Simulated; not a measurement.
# Bands by layer and vacuum level of monolayer T-MoS2, part 3 of 3

How far below the vacuum do the levels of monolayer T-MoS2 lie, and where along the normal do they sit?

DFT, PBE, plane-wave PAW, default files, scalar-relativistic (the session's first sound run).

So far, work function, upper face (eV): step 2 (relaxing the atoms) 5.09; step 3 (bands by layer) 5.09.

## 4. With RPBE

This step: DFT, RPBE, plane-wave PAW, default files, scalar-relativistic.

The run is repeated with RPBE on the same cell, to see how much the levels hang on the functional.

Input file input.yaml:

```yaml
crystal:
  lattice:
    - [3.1709999998, 0.0, 0.0]
    - [-1.5854999999, 2.7461665552, 0.0]
    - [0.0, 0.0, 18.0574983333]
  atoms:
    - { symbol: S, position: [0.3333333333, 0.6666666667, 0.5879965869] }
    - { symbol: Mo, position: [0.6666666667, 0.3333333333, 0.5] }
    - { symbol: S, position: [0.0, 0.0, 0.4120034131] }
kpoints:
  mp_grid: { grid: [12, 12, 1] }
scf:
  occupations: { method: fermi_dirac, width: 0.02 }
  n_extra_bands: 8
hamiltonian:
  xc: rpbe
  pseudopotentials: { kind: paw }
output:
  forces: true
  write_potential: true
  volumetric_format: []
  eigenstates:
    kpoints:
      - [0.33333333, 0.33333333, 0.0]
      - [0.31666667, 0.31666667, 0.0]
      - [0.3, 0.3, 0.0]
      - [0.28333333, 0.28333333, 0.0]
      - [0.26666667, 0.26666667, 0.0]
      - [0.25, 0.25, 0.0]
      # [... 40 more points ...]
      - [0.36666667, 0.26666667, 0.0]
      - [0.35, 0.3, 0.0]
    e_range: [-8.0, 6.0]
    unfold:
      supercell_matrix: [[1, 0, 0], [0, 1, 0], [0, 0, 1]]
      layers:
        axis: 3
        edges: [0.193825, 0.436505, 0.45767, 0.54233, 0.563495, 0.806175]
```

On the command line:

```
$ dft run input.yaml --threads 2 --pin off --max-ram 4096MiB --backend cpu --events-out ev --progress --plain --runs-dir out
```

Numbers of over 12 decimals in the logs are rounded to 6 here.

Output:

```text
[...]
Crystal: 3 atoms, lattice volume = 157.246 Å³
Basis set: ecut = 420 eV, 3049 PW (Γ), exchange–correlation on 48×48×250 points (8 copies of the dense FFT grid, shifted against one another)
Bands: 21, of which v1, the nominal top of the filled ones, is band 13 counted from 1 (12 counted from 0)
Symmetry: 12 space group operations
[...]
k-points: 19 of 144
[...]
SCF iter   1: F=—  HF=-6775.870218 eV  |F-HF|=—  |Δ(HF+E_count)|=         —  Δρ=3.49e-3  dr2=1.37e-2  ethr=1.77e-3  ⟨swp⟩=9.6  Hψ=2749  notcnv=0  defer=2
[...]
SCF iter   7: F=-6775.869842 eV  HF=-6775.869842 eV  |F-HF|=5.79e-9  |Δ(HF+E_count)|=   1.10e-8  Δρ=1.17e-6  dr2=3.23e-9  ethr=2.06e-10  ⟨swp⟩=10.3  Hψ=2713  notcnv=0
SCF 1 converged in 7 iterations: F = -6775.869842 eV  dr2 = 3.23e-9
[...]
SCF converged after 7 iterations
an eigenvalue changed by more than its tolerance at an iteration that met the thresholds in force, so the SCF went on 1 time: the last check found none over its tolerance
Free energy (F): -6775.869842 eV
[...]
Internal energy: -6775.867383 eV  (E = F + TS)
E sigma→0 (E₀):  -6775.868612 eV
Entropy (-TS):   -0.002459 eV (-0.820 meV/atom)
Fermi energy:    0.524705 eV
[...]
--- Forces (eV/Å), atoms counted from 1 ---
  atom   1  S     -0.00000000     0.00000000     0.27599047
  atom   2  Mo     0.00000000    -0.00000000     0.00000000
  atom   3  S      0.00000000    -0.00000000    -0.27599047
  max |Σ_I F_I| component: 2.31e-18 eV/Å
--- Band table (eV; the first three rows and the last of 19) ---
  k-point 0: bands = [... 9 lower, -2.4859, -0.4553, -0.3796, -0.3796, 0.3271, 0.3271, 3.7180, 3.7180, ... 4 higher]
  k-point 1: bands = [... 9 lower, -2.1399, -1.0509, -0.7722, -0.4618, 0.5583, 0.6995, 3.3678, 3.6617, ... 4 higher]
  k-point 2: bands = [... 9 lower, -2.4382, -1.7001, -1.2387, -0.5919, 0.8145, 1.1177, 2.9090, 3.5990, ... 4 higher]
  k-point 18: bands = [... 9 lower, -3.3911, -3.3911, -3.2402, 0.9959, 0.9959, 1.3940, 3.7599, 3.7599, ... 4 higher]
```

Elapsed: 5.3 s, on 2 threads of Arm Neoverse V2, shared host; peak memory 0.41 GiB.

This step gave:

```yaml
free_energy: -6775.8698 eV
energy_at_zero_smearing: -6775.8686 eV
smearing_term_ts: 0.002459 eV
fermi_energy: 0.5247 eV
work_function_upper_face: 4.998 eV
work_function_lower_face: 4.998 eV
```

A(k,E), total over k along the path and E. Zero: Fermi level.

Ten even steps from '_' (0.04 eV⁻¹) to '@' (4.04 eV⁻¹), each cell a mean:
```
==::________::--::--++******++------==++--......::::..__::==
__::::......::==++==::______::--------____________..----::__
____..--==--::__________________....________..::::....______
__..--------..__________________________..----::::----::..__
----..____..::::..______________..::--++++==----------====--
##==::..____..::++==::______::==++++==::..____________..--**
..--++**==------::--++**++**++--::..__________________..--::
______..----::........--++--....____________________::::____
__________..::------==%%@@@@++--::..____________..::::______
______________....::++--..--++==------::::--------..________
__________..::----==::______::==++++==++++====--..__________
________::--....--++--..__..--==::----::......::==..________
____..--::..::++==....------....::____::----------++==::____
--==--..::==++--::::::::::::::::====::::......____..--::----
%%**==****--..::::::--++++++--::..--::::------------==**##%%
..::++++==----::__::--..____::::....----------::::--====::..
::--::....--++----::__________..----==--....--====--::..--::
%%==--==++++====::______________::------------::::::----==%%
::====--::______..--::..__..::--::....::--..__________::----
____________________..::::::..__________..--..____..--::____
____________________________________________::----::________
____________________________________________________________
```
Columns: k along the path (Å⁻¹) from 0 to 3.13; rows upwards: E (eV) from -7.7 to 3.24.

Peaks of A(k,E) at the labelled points: for each region the eleven nearest the zero at most, each over 6 % of that point's highest, and the highest may be left out; weight and spread sum the levels within three half widths or 0.3 eV, so near peaks share levels. Peaks of the spectral function, the first 40 of 56 rows:

| point | weight on | E (eV) | A (1/eV) | weight near the peak | rms spread of levels (eV) |
| --- | --- | --- | --- | --- | --- |
| K | total | -5.62 | 5.064 | 3 | 0.097 |
| K | total | -3.9 | 5.43 | 3 | 0.071 |
| K | total | 0.48 | 4.528 | 3 | 0.188 |
| K | total | 0.86 | 2.691 | 3 | 0.188 |
| K | total | 3.24 | 4.265 | 2 | 0 |
| K | top | -5.62 | 1.421 | 0.879 | 0.1 |
| K | top | -3.86 | 1.556 | 0.903 | 0.075 |
| K | top | 0.48 | 0.7 | 0.373 | 0.137 |
| K | top | 3.24 | 0.716 | 0.336 | 0 |
| K | middle | -5.62 | 1.236 | 0.651 | 0.079 |
| K | middle | -3.92 | 1.783 | 0.863 | 0.038 |
| K | middle | 0.48 | 2.782 | 1.956 | 0.193 |
| K | middle | 0.86 | 1.913 | 1.956 | 0.193 |
| K | middle | 3.24 | 2.352 | 1.102 | 0 |
| Γ | total | -6.4 | 2.15 | 1 | 0 |
| Γ | total | -3.82 | 4.33 | 2 | 0 |
| Γ | total | -3.02 | 2.308 | 1 | 0 |
| Γ | total | -0.92 | 6.236 | 3 | 0.036 |
| Γ | total | -0.2 | 4.531 | 2 | 0 |
| Γ | total | 3.2 | 4.325 | 2 | 0 |
| Γ | top | -6.4 | 0.444 | 0.207 | 0 |
| Γ | top | -3.82 | 0.592 | 0.266 | 0 |
| Γ | top | -3.02 | 0.692 | 0.314 | 0 |
| Γ | top | -0.96 | 0.691 | 0.309 | 0.036 |
| Γ | top | -0.2 | 1.698 | 0.785 | 0 |
| Γ | top | 3.2 | 1.34 | 0.62 | 0 |
| Γ | middle | -6.4 | 1.063 | 0.495 | 0 |
| Γ | middle | -3.84 | 2.479 | 1.16 | 0 |
| Γ | middle | -3.02 | 0.464 | 0.169 | 0 |
| Γ | middle | -0.92 | 3.912 | 1.905 | 0.031 |
| Γ | middle | -0.22 | 0.431 | 0.117 | 0 |
| Γ | middle | 3.2 | 1.428 | 0.67 | 0 |
| M | total | -5.24 | 2.513 | 2 | 0.179 |
| M | total | -4.9 | 2.542 | 2 | 0.179 |
| M | total | -4.04 | 2.277 | 1 | 0 |
| M | total | -2.86 | 2.302 | 1 | 0 |
| M | total | -2.14 | 2.393 | 1 | 0 |
| M | total | -1.58 | 2.324 | 1 | 0 |
| M | total | 1.12 | 2.25 | 1 | 0 |
| M | total | 1.82 | 2.261 | 1 | 0 |

From the Fermi level. Table of planar mean, electrostatic potential by z:

z (Å), planar mean, electrostatic potential (eV) and a bar from the least value:
```
      0.0        5.0 ##############################
      0.5        5.0 ##############################
      1.0        5.0 ##############################
      1.5        5.0 ##############################
      2.0        5.0 ##############################
      2.5        5.0 ##############################
      3.0        5.0 ##############################
      3.5        5.0 ##############################
      4.0        5.0 ##############################
      4.5        5.0 ##############################
      5.0        5.0 ##############################
      5.5        4.9 ##############################
      6.0        4.4 #############################
      6.5        2.3 ###########################
      7.0       -5.3 #################
      7.5       -8.6 #############
      8.0       -7.1 ###############
      8.5      -11.9 #########
      9.0      -19.5 
      9.5      -13.2 ########
     10.0       -6.8 ################
     10.5       -8.6 #############
     11.0       -6.1 ################
     11.5        1.7 ##########################
     12.0        4.3 #############################
     12.5        4.9 ##############################
     13.0        5.0 ##############################
     13.5        5.0 ##############################
     14.0        5.0 ##############################
     14.5        5.0 ##############################
     15.0        5.0 ##############################
     15.5        5.0 ##############################
     16.0        5.0 ##############################
     16.5        5.0 ##############################
     17.0        5.0 ##############################
     17.5        5.0 ##############################
```

Levels are drawn here with a half width of 0.15 eV, so heights of A(k,E) don't compare between steps with other widths.

The two runs compared:

| quantity | this run | base run | difference |
| --- | --- | --- | --- |
| work function, upper face (eV) | 4.9983 | 5.0909 | -0.0926 |
| work function, lower face (eV) | 4.9983 | 5.0909 | -0.0926 |

The two runs differ clearly in the work function, upper face: 5.00 eV against 5.09 eV.

## 5. What came out

```yaml
work_function: 5.09 eV
```

The Fermi level of monolayer T-MoS2 lies 5.09 eV below the vacuum. At 1486.7 eV the valence spectrum has its highest listed peaks within 13 eV at 1.1 eV (Mo 4d), 1.9 eV (Mo 4d), 2.8 eV (mixed, Mo 4d leading), 4.0 eV (Mo 4d) and 5.5 eV (Mo 4d), and the deeper S 3s line at 13.2 eV is higher still. The shell named is the one with most of the intensity, cross sections included, not always the one with most states there. In the main run, from 1486.7 eV towards hard X-rays the S 3s share grows by 30 points, as its cross section falls more slowly with photon energy than those of the shells it gains on. With RPBE, the work function moves from 5.09 to 5.00 eV. The run has no spin polarisation and ends without a clear gap; magnetic or distorted states weren't searched for. This polytype is metastable: the H form is the stable one, and the T form distorts to T′ in a doubled cell. The in-plane lattice is the parent's, not this functional's own. Small or evenly spaced maxima in the DOS and spectra can be ripples of the k-mesh.

[Logs are printed without paths, hosts, clocks, repeated set-up lines and the standing remarks that a program may print on its own settings, such as how far it seeks lower states.]

[Hosts, paths, dates, database ids (printed as entryN), source tags and the programs' standing remarks are cut or masked in the printed files.]

[Maps of the electrostatic potential energy from the program leave out the sawtooth potential of an applied field or a dipole correction, so their vacuum need not be flat; work functions include it.]
